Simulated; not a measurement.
# EuAl4Si2Rh: easy axis and its convergence

Spin–orbit coupling ties the moments of EuAl4Si2Rh to the lattice. Along which direction, and how strongly?

Main program and level: unnamed code; LDA with U = 6 eV on Eu f; plane-wave spin-polarised DFT, collinear, default PAW files, self-consistent single point.

Most raw output is cut from this account.

**1. Set-up**

The structure is tetragonal, space group P4/mmm (No. 123). Conventional cell: a = 4.176 Å, b = 4.176 Å, c = 8.289 Å, α = 90.00°, β = 90.00°, γ = 90.00°. Nearest to Eu lie 8 Si at 3.18 Å and 8 Al at 3.45 Å. Nearest to Al lie 2 Rh at 2.51 Å and 2 Si at 2.61 Å and 5 Al at 2.79 to 2.95 Å and 2 Eu at 3.45 Å. Nearest to Si lie 1 Si at 2.36 Å and 4 Al at 2.61 Å and 4 Eu at 3.18 Å. Rh has 8 Al at 2.51 Å nearest. Farther neighbours are not listed.

**2. Self-consistent state**

The anisotropy is taken about the antiferromagnetic state from the start «antiferro q=(0,1/2,0) +−», the lowest with moments of 3 typed orders that finished; other orders were not tried. Wavevectors q are in fractions of the reciprocal vectors of the smallest cell of the crystal, not of the conventional one.

input.yaml

```yaml
crystal:
  lattice:
    - [4.176, 0.0, 0.0]
    - [0.0, 8.352, 0.0]
    - [0.0, 0.0, 8.289]
  atoms:
    - { symbol: Eu, position: [0.0, 0.0, 0.5], spin: 7.0 }
    - { symbol: Eu, position: [0.0, 0.5, 0.5], spin: -7.0 }
    - { symbol: Al, position: [0.0, 0.25, 0.168] }
    - { symbol: Al, position: [0.0, 0.75, 0.168] }
    - { symbol: Al, position: [0.5, 0.0, 0.168] }
    - { symbol: Al, position: [0.5, 0.5, 0.168] }
    - { symbol: Al, position: [0.0, 0.25, 0.832] }
    - { symbol: Al, position: [0.0, 0.75, 0.832] }
    - { symbol: Al, position: [0.5, 0.0, 0.832] }
    - { symbol: Al, position: [0.5, 0.5, 0.832] }
    - { symbol: Si, position: [0.5, 0.25, 0.3574] }
    - { symbol: Si, position: [0.5, 0.75, 0.3574] }
    - { symbol: Si, position: [0.5, 0.25, 0.6426] }
    - { symbol: Si, position: [0.5, 0.75, 0.6426] }
    - { symbol: Rh, position: [0.0, 0.0, 0.0] }
    - { symbol: Rh, position: [0.0, 0.5, 0.0] }
magnetization:
  spin_polarized: true
kpoints:
  mp_grid: { grid: [8, 4, 4] }
hamiltonian:
  xc: lda
  hubbard:
    sites: [{ species: Eu, l: f, u_eff: 6.0 }]
    projectors: ortho-atomic
scf:
  occupations: { method: fermi_dirac, width: 0.05 }
  lower_state_search: "off"
checkpoint:
  write: ground.run
  compress: false
  write_wavefunctions: false
  write_every: 100000
```

On the command line:

```sh
$ dft run input.yaml --threads 8 --pin off --max-ram 15360MiB --backend cpu --events-out ev --progress --plain --runs-dir out
```

Wall time 11 s (8 threads of AMD EPYC 7B13 (Zen 3), shared host); peak memory 2.6 GiB; 86 s of CPU time.

Site moment by atom:

| atom | site moment (μB) |
| --- | --- |
| Eu1 | 6.88 |
| Eu2 | -6.88 |
| Al3 | 0.00 |
| Al4 | 0.00 |
| Al5 | 0.00 |
| Al6 | 0.00 |
| Al7 | 0.00 |
| Al8 | 0.00 |
| Al9 | 0.00 |
| Al10 | 0.00 |
| Si11 | 0.00 |
| Si12 | 0.00 |
| Si13 | 0.00 |
| Si14 | 0.00 |
| Rh15 | 0.01 |
| Rh16 | -0.01 |

**3. Anisotropy on a 10×5×6 mesh**

Without spin–orbit coupling the computed energy does not depend on the moments' direction. This run adds it in second variation and turns the moments along several directions.

input.yaml, as its differences from that of step 2:

```diff
@@ -6,4 +6,4 @@
   atoms:
-    - { symbol: Eu, position: [0.0, 0.0, 0.5], spin: 7.0 }
-    - { symbol: Eu, position: [0.0, 0.5, 0.5], spin: -7.0 }
+    - { symbol: Eu, position: [0.0, 0.0, 0.5], spin: 6.9 }
+    - { symbol: Eu, position: [0.0, 0.5, 0.5], spin: -6.9 }
     - { symbol: Al, position: [0.0, 0.25, 0.168] }
@@ -34,6 +34,8 @@
   lower_state_search: "off"
+output:
+  eigenstates:
+    nscf_kmesh: { grid: [10, 5, 6] }
+    top_band: c162
+    magnetocrystalline_anisotropy: {}
 checkpoint:
-  write: ground.run
-  compress: false
-  write_wavefunctions: false
-  write_every: 100000
+  read: ground.run
```

Wall time 97 s (8 threads); peak memory 6 GiB.

Read from the output:

- free energy: -36235.1966 eV
- symmetry operations: 8
- final state: antiferromagnetic
- electrons in the Hubbard shells: 6.930, 6.930 electrons
- kernel scale: 1.014
- Goldstone residual: 0.01552

Force theorem, second variation; meV a cell from the first direction. Anisotropy, by row:

| x | y | z | energy (meV) | energy tetrahedra (meV) | beyond first order (meV) | on atom Eu1 (meV) | on atom Eu2 (meV) | on atom Al3 (meV) | on atom Al4 (meV) | on atom Al5 (meV) |
| --- | --- | --- | --- | --- | --- | --- | --- | --- | --- | --- |
| 1 | 0 | 0 | 0 | 0 | 0.2901 | 0 | 0 | 0 | 0 | 0 |
| 0 | 1 | 0 | -0.09863 | -0.09668 | 0.2769 | -0.05162 | -0.05162 | -0.001988 | -0.001988 | 0.001978 |
| 0 | 0 | 1 | -0.9462 | -0.9856 | 0.3261 | -0.4336 | -0.4336 | -0.002947 | -0.002947 | -0.001167 |
| 0.36 | 0.48 | 0.8 | -0.6359 | -0.6603 | 0.2638 | -0.2951 | -0.2951 | -0.002319 | -0.002319 | -2.73e-4 |

Energies count from the first direction. A cell here is the cell of the run, with 16 atoms. «Beyond first order» is the run's estimate of what its approximation leaves out. The last columns give the parts found on single atoms (the first five of 16), which need not add up to the whole.

The directions spread over 0.946 meV a cell, the easiest of those tried, (0.00, 0.00, 1.00), lying 0° from the conventional c axis. The largest of the run's measures of uncertainty (scatter between sub-meshes where computed, gap between the sums, terms beyond first order) is 0.326 meV.

**4. Anisotropy on a 8×4×4 mesh**

Differences of this size are sensitive to the sampling, so the pass is repeated on another mesh.

input.yaml, as its differences from that of step 3:

```diff
@@ -36,3 +36,3 @@
   eigenstates:
-    nscf_kmesh: { grid: [10, 5, 6] }
+    nscf_kmesh: { grid: [8, 4, 4] }
     top_band: c162
```

Run time: 68 s. Hardware: 8 threads; peak memory 4.7 GiB.

Read from the output:

```
free energy                     : -36235.1966 eV
symmetry operations             : 8
final state                     : antiferromagnetic
electrons in the Hubbard shells : 6.930, 6.930 electrons
kernel scale                    : 1.014
Goldstone residual              : 0.01554
```

Force theorem, second variation; meV a cell from the first direction. Anisotropy, by row:

| x | y | z | energy (meV) | energy tetrahedra (meV) | beyond first order (meV) | on atom Eu1 (meV) | on atom Eu2 (meV) | on atom Al3 (meV) | on atom Al4 (meV) | on atom Al5 (meV) |
| --- | --- | --- | --- | --- | --- | --- | --- | --- | --- | --- |
| 1 | 0 | 0 | 0 | 0 | 0.3077 | 0 | 0 | 0 | 0 | 0 |
| 0 | 1 | 0 | -0.1132 | -0.1584 | 0.2922 | -0.05484 | -0.05484 | -0.00112 | -0.00112 | 9.95e-4 |
| 0 | 0 | 1 | -0.9072 | -0.8252 | 0.3578 | -0.4467 | -0.4467 | -0.002023 | -0.002023 | -0.001157 |
| 0.36 | 0.48 | 0.8 | -0.6129 | -0.5693 | 0.2748 | -0.3037 | -0.3037 | -0.001522 | -0.001522 | -4.86e-4 |

The directions spread over 0.907 meV a cell, the easiest of those tried, (0.00, 0.00, 1.00), lying 0° from the conventional c axis. The largest of the run's measures of uncertainty (scatter between sub-meshes where computed, gap between the sums, terms beyond first order) is 0.358 meV.

**5. Convergence**

| mesh | range of energies (meV a cell) | easiest, from c (°) | time |
| --- | --- | --- | --- |
| 8×4×4 | 0.907 | 0 | 68 s |
| 10×5×6 | 0.946 | 0 | 97 s |

**6. What came out**

```yaml
easiest_direction_tried: (0.00, 0.00, 1.00)
angle_of_the_lowest_from_c: 0°
spread_of_the_directions_energies: 0.946 meV a cell
```

In words: On the finest mesh the easiest of the directions tried lies 0° from the c axis, and turning to the hardest one tried costs 0.946 meV a cell of 16 atoms; the run's largest measure of uncertainty is 0.326 meV. Between the last two meshes the direction of the smeared sum stays and the size goes from 0.907 to 0.946 meV. The run's own quadratic fit puts the easiest axis at (0.00, 0.00, 1.00), 0° from c, and the hardest at (1.00, 0.00, 0.00), 0.946 meV higher.

To bear in mind: The anisotropy of a 4f magnet from one run is uncertain in size and perhaps in sign, even with a half-filled shell. The anisotropy from dipole–dipole forces, which matters for large moments, is not included. The cell is a database entry; whether it is the phase that this substance takes at low temperature was not checked, so the results belong to this structure alone. The program's own search for lower states was off in the run that this rests on. The 4f shell is half filled, so it carries no orbital moment to first order.

[Logs and program files are shortened in this print: banners, set-up blocks, solver, clock and traceback lines can be left out without a mark of their own.]

[Logs are printed without paths, hosts, clocks, repeated set-up lines and the standing remarks that a program may print on its own settings, such as how far it seeks lower states.]

[Hosts, paths, dates, database ids (printed as entryN), source tags and the programs' standing remarks are cut or masked in the printed files.]

[Where a cell is said to come from a database of computed structures, the database is the Materials Project.]
